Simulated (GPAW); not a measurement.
An input for GPAW 26.7.0 (Ga2O3 (C2/m)):

```python
import json
import numpy as np
from gpaw.mpi import world
from gpaw import GPAW

path = [[0.000000, 0.000000, 0.000000],
    [-0.033299, 0.033299, 0.000000],
    [-0.066599, 0.066599, 0.000000],
    [-0.099898, 0.099898, 0.000000],
    [-0.133197, 0.133197, 0.000000],
    [-0.166496, 0.166496, 0.000000],
    [-0.199796, 0.199796, 0.000000],
    [-0.233095, 0.233095, 0.000000],
    [-0.266394, 0.266394, 0.000000],
    [-0.733606, -0.266394, 0.000000],
    [-0.704405, -0.295595, 0.000000],
    [-0.675204, -0.324796, 0.000000],
    [-0.646003, -0.353996, 0.000000],
    [-0.616803, -0.383197, 0.000000],
    [-0.587602, -0.412398, 0.000000],
    [-0.558401, -0.441599, 0.000000],
    [-0.529201, -0.470799, 0.000000],
    [-0.500000, -0.500000, 0.000000],
    [-0.437500, -0.437500, 0.000000],
    [-0.375000, -0.375000, 0.000000],
    [-0.312500, -0.312500, 0.000000],
    [-0.250000, -0.250000, 0.000000],
    [-0.187500, -0.187500, 0.000000],
    [-0.125000, -0.125000, 0.000000],
    [-0.062500, -0.062500, 0.000000],
    [0.000000, 0.000000, 0.000000],
    [-0.062500, -0.062500, 0.062500],
    [-0.125000, -0.125000, 0.125000],
    [-0.187500, -0.187500, 0.187500],
    [-0.250000, -0.250000, 0.250000],
    [-0.312500, -0.312500, 0.312500],
    [-0.375000, -0.375000, 0.375000],
    [-0.437500, -0.437500, 0.437500],
    [-0.500000, -0.500000, 0.500000],
    [-0.530233, -0.469767, 0.500000],
    [-0.560465, -0.439535, 0.500000],
    [-0.590698, -0.409302, 0.500000],
    [-0.620931, -0.379069, 0.500000],
    [-0.651163, -0.348837, 0.500000],
    [-0.681396, -0.318604, 0.500000],
    [-0.711628, -0.288372, 0.500000],
    [-0.741861, -0.258139, 0.500000],
    [-0.258139, 0.258139, 0.500000],
    [-0.225872, 0.225872, 0.500000],
    [-0.193604, 0.193604, 0.500000],
    [-0.161337, 0.161337, 0.500000],
    [-0.129069, 0.129069, 0.500000],
    [-0.096802, 0.096802, 0.500000],
    [-0.064535, 0.064535, 0.500000],
    [-0.032267, 0.032267, 0.500000],
    [0.000000, 0.000000, 0.500000],
    [0.000000, 0.000000, 0.437500],
    [0.000000, 0.000000, 0.375000],
    [0.000000, 0.000000, 0.312500],
    [0.000000, 0.000000, 0.250000],
    [0.000000, 0.000000, 0.187500],
    [0.000000, 0.000000, 0.125000],
    [0.000000, 0.000000, 0.062500],
    [0.000000, 0.000000, 0.000000],
    [-0.500000, 0.000000, 0.500000],
    [-0.437500, 0.000000, 0.437500],
    [-0.375000, 0.000000, 0.375000],
    [-0.312500, 0.000000, 0.312500],
    [-0.250000, 0.000000, 0.250000],
    [-0.187500, 0.000000, 0.187500],
    [-0.125000, 0.000000, 0.125000],
    [-0.062500, 0.000000, 0.062500],
    [0.000000, 0.000000, 0.000000],
    [-0.062500, 0.000000, 0.000000],
    [-0.125000, 0.000000, 0.000000],
    [-0.187500, 0.000000, 0.000000],
    [-0.250000, 0.000000, 0.000000],
    [-0.312500, 0.000000, 0.000000],
    [-0.375000, 0.000000, 0.000000],
    [-0.437500, 0.000000, 0.000000],
    [-0.500000, 0.000000, 0.000000]]
calc = GPAW('gs.gpw').fixed_density(kpts=path,
    symmetry='off',
    nbands=34,
    convergence={'bands': 30},
    txt='bands.txt')
res = {}
kpts = calc.get_ibz_k_points()
res['kpts'] = kpts
res['eigenvalues'] = [calc.get_eigenvalues(kpt=k) for k in range(len(kpts))]
res['n_electrons'] = calc.get_number_of_electrons()

if world.rank == 0:
    with open('result.json', 'w') as f:
        json.dump(res, f, default=lambda x: x.tolist())
```

```sh
mpirun -n 4 gpaw python run.py
```

Estimate wall time and host memory on 4 MPI ranks of Arm Neoverse V2, shared host.

It took 64 s; on shared hardware allow 32 s to 2.1 min. Peak host memory was 1.2 GiB.

[Paths, hosts, dates, memory and timing lines, banners, echoed tables and standing remarks are left out of the program output.]

[Logs are printed without paths, hosts, clocks, repeated set-up lines and the standing remarks that a program may print on its own settings, such as how far it seeks lower states.]

[Runs of the session that timed out or met a known fault of the program may be left out.]

[Hosts, paths, dates, database ids (printed as entryN), source tags and the programs' standing remarks are cut or masked in the printed files.]
